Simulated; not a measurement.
# Bands by layer and vacuum level of the (100) face of hcp Tl (10-atom slab), part 3 of 3

How far below the vacuum do the levels of the (100) face of hcp Tl (10-atom slab) lie, and where along the normal do they sit? Spin–orbit coupling is left out of the bands unless a step names it.

DFT, PBEsol, plane-wave PAW, default files, scalar-relativistic.

So far, work function, upper face (eV): step 3 (relaxation) 3.70.

## 4. Bands by layer (continued)

The broadened DOS, unweighted empty DOS by E, zero at the Fermi level; read off at these points:

E (eV), broadened DOS, unweighted empty DOS (states/eV/cell) and a bar:
```
    -0.93       0.00 
    -0.82       0.00 
    -0.72       0.00 
    -0.62       0.01 
    -0.53       0.05 
    -0.42       0.15 #
    -0.33       0.39 ##
    -0.23       0.86 ####
    -0.12       1.61 ########
    -0.03       2.56 #############
     0.07       3.53 #################
     0.17       4.29 #####################
     0.28       4.71 #######################
     0.38       4.84 ########################
     0.47       4.81 ########################
     0.57       4.76 ########################
     0.68       4.77 ########################
     0.78       4.84 ########################
     0.88       4.93 ########################
     0.97       5.05 #########################
     1.07       5.21 ##########################
     1.18       5.44 ###########################
     1.27       5.71 ############################
     1.38       5.94 #############################
     1.48       6.07 ##############################
     1.57       6.05 ##############################
     1.68       5.92 #############################
     1.77       5.74 ############################
     1.88       5.59 ############################
     1.98       5.49 ###########################
     2.08       5.44 ###########################
     2.17       5.42 ###########################
     2.27       5.40 ###########################
     2.38       5.40 ###########################
     2.48       5.44 ###########################
     2.58       5.50 ###########################
```

Recipe: projected DOS times atomic cross section and asymmetry factor (linear light, 30° from the polarisation), occupied states only, Fermi edge at 300 K, a Lorentzian width of 0.2 eV growing by 0.08 eV per eV of binding energy, and a resolution of 0.45 eV. Each atom is damped by exp[−depth/(λ cos θ)], θ = 0° from the normal, λ from the universal curve. Curves are cut 10 eV under the photon energy, above any shell that the free atom's threshold puts out of reach, or at the lower edge of the window: 10.2 eV at 21.2 eV, 13.8 eV at 100 eV, 13.8 eV at 1253.6 eV, 13.8 eV at 1486.7 eV and 13.8 eV at 8047.8 eV. Matrix elements of the solid and inelastic losses aren't modelled, nor non-dipole terms, which matter above 3 keV.

Share of each shell in the spectrum's area (%), by photon energy:

```
shell  21.2 eV  100 eV  1253.6 eV  1486.7 eV  8047.8 eV
Tl 6s     20.8     0.6        2.3        2.3        7.0
Tl 6p     79.2     0.3        0.9        0.9        2.5
Tl 5d      0.0    99.1       96.8       96.8       90.5
```

Regions along c: top from 19.0 to 24.8 Å, middle from 12.6 to 16.3 Å.

States with weight above 0.08 nearest the zero at X of the zone, within the window kept, -7.9 to 3.1 eV (levels that the program groups as degenerate share a row):

```
E (eV)  weight, total  weight, top  weight, middle
 -3.81           2.00         0.21            0.68
 -0.80           2.00         0.22            0.74
 -0.49           2.00         0.37            0.40
  0.23           2.00         0.66            0.35
  0.60           2.00         0.31            0.57
  1.04           2.00         0.51            0.32
  1.08           2.00         0.13            0.88
  1.26           2.00         0.38            0.30
  2.58           2.00         0.52            0.34
  2.62           2.00         0.92            0.08
```

States with weight above 0.08 nearest the zero at Γ of the zone, within the window kept, -7.9 to 3.1 eV (levels that the program groups as degenerate share a row):

```
E (eV)  weight, total  weight, top  weight, middle
 -2.74           1.00         0.09            0.38
 -2.24           1.00         0.24            0.05
 -1.42           1.00         0.31            0.31
 -0.88           1.00         0.15            0.28
 -0.78           1.00         0.27            0.15
 -0.41           1.00         0.25            0.10
  0.58           1.00         0.31            0.18
  0.74           1.00         0.12            0.30
  1.31           1.00         0.19            0.27
  2.32           1.00         0.29            0.18
```

States with weight above 0.08 nearest the zero at Y of the zone, within the window kept, -7.9 to 3.1 eV (levels that the program groups as degenerate share a row):

```
E (eV)  weight, total  weight, top  weight, middle
 -7.36           2.00         0.57            0.63
 -6.36           2.00         0.51            0.26
 -5.23           2.00         0.28            0.58
 -1.71           2.00         0.34            0.63
 -0.21           2.00         0.58            0.25
  1.60           2.00         0.58            0.47
  3.11           2.00         0.48            0.23
```

States with weight above 0.08 nearest the zero at S of the zone, within the window kept, -7.9 to 3.1 eV (levels that the program groups as degenerate share a row):

```
E (eV)  weight, total  weight, top  weight, middle
 -4.86           2.00         0.81            0.05
 -4.64           2.00         0.69            0.52
 -2.19           2.00         0.48            0.72
 -1.92           2.00         0.15            0.41
 -1.61           2.00         0.81            0.11
 -0.98           2.00         0.19            0.26
 -0.72           2.00         0.43            0.79
  2.08           2.00         0.46            0.55
  2.52           2.00         0.29            0.65
  3.15           2.00         0.66            0.13
```

The largest force component on a free atom is 0.080 eV/Å, so the geometry isn't quite at rest for these settings. At the Fermi level the DOS is 5.51 states/eV a cell, and on the broadened curves Tl 6p holds 76 % of the total there.

## 5. Other settings

This step: DFT, PBEsol, plane-wave PAW, default files, scalar-relativistic; changed: kpoints.mp_grid.shift = [0.5, 0.5, 0.0], scf.eigensolver.kind = "davidson".

Some settings are changed to see whether the read-outs move.

input.yaml reads:

```yaml
crystal:
  lattice:
    - [3.456, 0.0, 0.0]
    - [0.0, 5.525, 0.0]
    - [0.0, 0.0, 28.9695964471]
  atoms:
    - { symbol: Tl, position: [0.25, 0.25, 0.7184265304] }
    - { symbol: Tl, position: [0.75, 0.75, 0.6912257467] }
    - { symbol: Tl, position: [0.75, 0.25, 0.6189154232] }
    - { symbol: Tl, position: [0.25, 0.75, 0.586095544] }
    - { symbol: Tl, position: [0.25, 0.25, 0.517219109] }
    - { symbol: Tl, position: [0.75, 0.75, 0.482780891] }
    - { symbol: Tl, position: [0.75, 0.25, 0.413904456] }
    - { symbol: Tl, position: [0.25, 0.75, 0.3810845768] }
    - { symbol: Tl, position: [0.25, 0.25, 0.3087742533] }
    - { symbol: Tl, position: [0.75, 0.75, 0.2815734696] }
kpoints:
  mp_grid: { grid: [12, 8, 1], shift: [0.5, 0.5, 0.0] }
scf:
  occupations: { method: fermi_dirac, width: 0.05 }
  n_extra_bands: 17
  eigensolver: { kind: davidson }
hamiltonian:
  xc: pbesol
  pseudopotentials: { kind: paw }
output:
  forces: true
  write_potential: true
  volumetric_format: []
  dos:
    projected: true
    de: 0.05
    e_range: [-30, 12]
    method: { smearing: { sigma: 0.15, scheme: gaussian } }
```

The run is started by

```bash
$ dft run input.yaml --threads 4 --pin off --max-ram 12288MiB --backend cpu --events-out ev --progress --plain --runs-dir out
```

Numbers of over 12 decimals in the logs are rounded to 6 here.

Output:

```text
[...]
Crystal: 10 atoms, lattice volume = 553.157 Å³
Basis set: ecut = 420 eV, 10817 PW (Γ), exchange–correlation on 48×80×400 points (8 copies of the dense FFT grid, shifted against one another)
Bands: 82, of which v1, the nominal top of the filled ones, is band 65 counted from 1 (64 counted from 0)
Symmetry: 8 space group operations
[...]
k-points: 24 of 96
[...]
SCF iter   1: F=—  HF=-112955.948944 eV  |F-HF|=—  |Δ(HF+E_count)|=         —  Δρ=2.12e-3  dr2=4.40e-2  ethr=1.77e-3  ⟨swp⟩=13.5  Hψ=9158  notcnv=2  reapply=2
[...]
SCF iter   7: F=-112955.938386 eV  HF=-112955.938386 eV  |F-HF|=8.47e-9  |Δ(HF+E_count)|=   1.53e-8  Δρ=1.78e-6  dr2=3.09e-8  ethr=2.32e-10  ⟨swp⟩=3.2  Hψ=4378  notcnv=0
the search or the solves at the SCF's close seem to have found levels that the self-consistency loop had missed (the run counts 1). By its estimate they hold under 1e-12 electrons; where the run keeps them, the occupations were computed again with them
SCF 1 converged in 7 iterations: F = -112955.938386 eV  dr2 = 3.09e-8
  Residual-converged pass: ⟨swp⟩=8.0  Hψ=11124  notcnv=0  reapply=1  max |occ|·‖R‖ = 9.7e-9 eV (tolerance 1.0e-8 eV)  dr2=3.15e-8  dr2_onsite=2.34e-9  max |Δocc| = 1.4e-8
[...]
SCF converged after 7 iterations
Free energy (F): -112955.938386 eV
[...]
Internal energy: -112955.906424 eV  (E = F + TS)
E sigma→0 (E₀):  -112955.922405 eV
Entropy (-TS):   -0.031963 eV (-3.196 meV/atom)
Fermi energy:    3.534368 eV
[...]
--- Forces (eV/Å), atoms counted from 1 ---
  atom   1  Tl     0.00000000     0.00000000     0.02792291
  atom   2  Tl     0.00000000     0.00000000    -0.02791194
  atom   3  Tl     0.00000000     0.00000000    -0.02387490
  atom   4  Tl     0.00000000     0.00000000     0.08464086
  atom   5  Tl     0.00000000     0.00000000    -0.05479458
  atom   6  Tl     0.00000000     0.00000000     0.05479458
  atom   7  Tl     0.00000000     0.00000000    -0.08464086
  atom   8  Tl     0.00000000     0.00000000     0.02387490
  atom   9  Tl     0.00000000     0.00000000     0.02791194
  atom  10  Tl     0.00000000     0.00000000    -0.02792291
  max |Σ_I F_I| component: 1.73e-17 eV/Å
--- Band table (eV; the first three rows and the last of 24) ---
  k-point 0: bands = [... 61 lower, 1.5599, 2.3147, 2.5154, 2.5956, 3.5048, 4.1749, 4.5725, 4.7858, ... 13 higher]
  k-point 1: bands = [... 61 lower, 2.3229, 2.3768, 2.7674, 3.1827, 3.9442, 4.4462, 4.8818, 5.7450, ... 13 higher]
  k-point 2: bands = [... 61 lower, 2.4147, 3.2223, 3.8541, 4.0689, 4.3365, 4.6746, 5.8227, 5.8750, ... 13 higher]
  k-point 23: bands = [... 61 lower, 1.4737, 1.6764, 1.8581, 2.0629, 2.2403, 2.4125, 2.6355, 3.0029, ... 13 higher]
```

Run time: 18 s. Hardware: 4 threads of Intel Xeon Platinum 8488C (Sapphire Rapids), shared host; peak memory 1.6 GiB.

Numbers from this step:

```
free energy               : -112955.9384 eV
energy at zero smearing   : -112955.9224 eV
smearing term TS          : 0.03196 eV
Fermi energy              : 3.534 eV
DOS at the Fermi level    : 3.994 states/eV/cell
work function, upper face : 3.678 eV
work function, lower face : 3.678 eV
```

The DOS has structure finer than the step of the table below, so its rows give means over 0.5 eV, whole bins alone (the curve runs from -13.8 to 3.33 eV). Peaks (eV: height): total -11.47: 123; Tl 5d -11.47: 121; Tl 6p -0.97: 6.70, 0.93: 4.89, 2.33: 5.83, 3.02: 6.17; Tl 6s -5.88: 3.15, -4.08: 5.88, 0.93: 1.15.

The DOS by E, zero at the Fermi level; means over each step; values in states/eV/cell:

```
E (eV)    total    Tl 5d    Tl 6p   Tl 6s
 -12.5  0.00258  0.00255   1.0e-5  1.9e-5
 -12.0     19.8     19.5    0.126   0.153
 -11.5      114      113    0.809   0.452
 -11.0     65.8     65.5    0.283  0.0712
 -10.5    0.323    0.322   5.0e-4  5.1e-4
 -10.0    0.289  0.00132   0.0500   0.237
  -9.5     1.06   0.0121    0.320   0.729
  -9.0     1.41   0.0260    0.541   0.840
  -8.5     1.97   0.0490    0.808    1.10
  -8.0     2.13   0.0606    0.919    1.15
  -7.5     2.73   0.0868     1.14    1.50
  -7.0     2.87   0.0927     1.18    1.60
  -6.5     3.20    0.107     1.20    1.88
  -6.0     4.15    0.138     1.37    2.63
  -5.5     3.84    0.118     1.10    2.61
  -5.0     4.97    0.136     1.07    3.75
  -4.5     5.57    0.123    0.863    4.56
  -4.0     5.29   0.0752    0.654    4.54
  -3.5    0.520  0.00428   0.0335   0.480
  -3.0  0.00146        0  0.00129  1.5e-4
  -2.5    0.396  0.00260    0.363  0.0261
  -2.0     1.95   0.0166     1.77   0.134
  -1.5     3.33   0.0389     2.94   0.312
  -1.0     6.60   0.0878     5.55   0.884
  -0.5     5.36   0.0700     4.36   0.856
   0.0     4.63   0.0491     3.61   0.886
   0.5     5.02   0.0564     3.98   0.880
   1.0     5.81   0.0609     4.57    1.05
   1.5     5.14   0.0553     4.19   0.778
   2.0     5.58   0.0549     4.58   0.773
   2.5     5.75   0.0485     4.55   0.901
   3.0     6.33   0.0539     5.34   0.563
```

The two runs compared:

```
                               quantity  this run  base run  difference
         work function, upper face (eV)    3.6779    3.6855    -0.00760
         work function, lower face (eV)    3.6779    3.6855    -0.00760
DOS at the Fermi level (states/eV/cell)    3.9936    5.5123       -1.52
```

The work function move by 0.01 eV at most against the base run, so this change doesn't matter for them.

## 6. Summary of results

```json
{
  "work function": "3.69 eV",
  "states held at the top": "-1.61 eV at S (40 % on each face); 2.62 eV at X (46 % on each face)"
}
```

The Fermi level of the (100) face of hcp Tl (10-atom slab) lies 3.69 eV below the vacuum. 2 levels of weight over 0.3 between −3.0 and 3.0 eV at the labelled points keep to the outer layers (over 36 % in the top region, under 6 % in the middle), as surface states do; of these the nearest to the zero is at -1.61 eV (S). At 21.2 eV the valence spectrum has its highest listed peak within 9.75 eV at 0.9 eV (Tl 6p). At 1486.7 eV the valence spectrum has its highest listed peak within 13 eV at 11.4 eV (Tl 5d). The shell named is the one with most of the intensity, cross sections included, not always the one with most states there. Semilocal functionals put filled localised shells such as Tl 5d too near the top of the filled states. Small or evenly spaced maxima in the DOS and spectra can be ripples of the k-mesh or the slab's few quantum-well levels. Spin–orbit coupling is left out, which matters for the heavy atoms here. The slab's own atoms span 12.7 Å, so bulk bands appear as a few quantum-well levels, and states of the two faces can mix.

[Logs are printed without paths, hosts, clocks, repeated set-up lines and the standing remarks that a program may print on its own settings, such as how far it seeks lower states.]

[Hosts, paths, dates, database ids (printed as entryN), source tags and the programs' standing remarks are cut or masked in the printed files.]

[Maps of the electrostatic potential energy from the program leave out the sawtooth potential of an applied field or a dipole correction, so their vacuum need not be flat; work functions include it.]
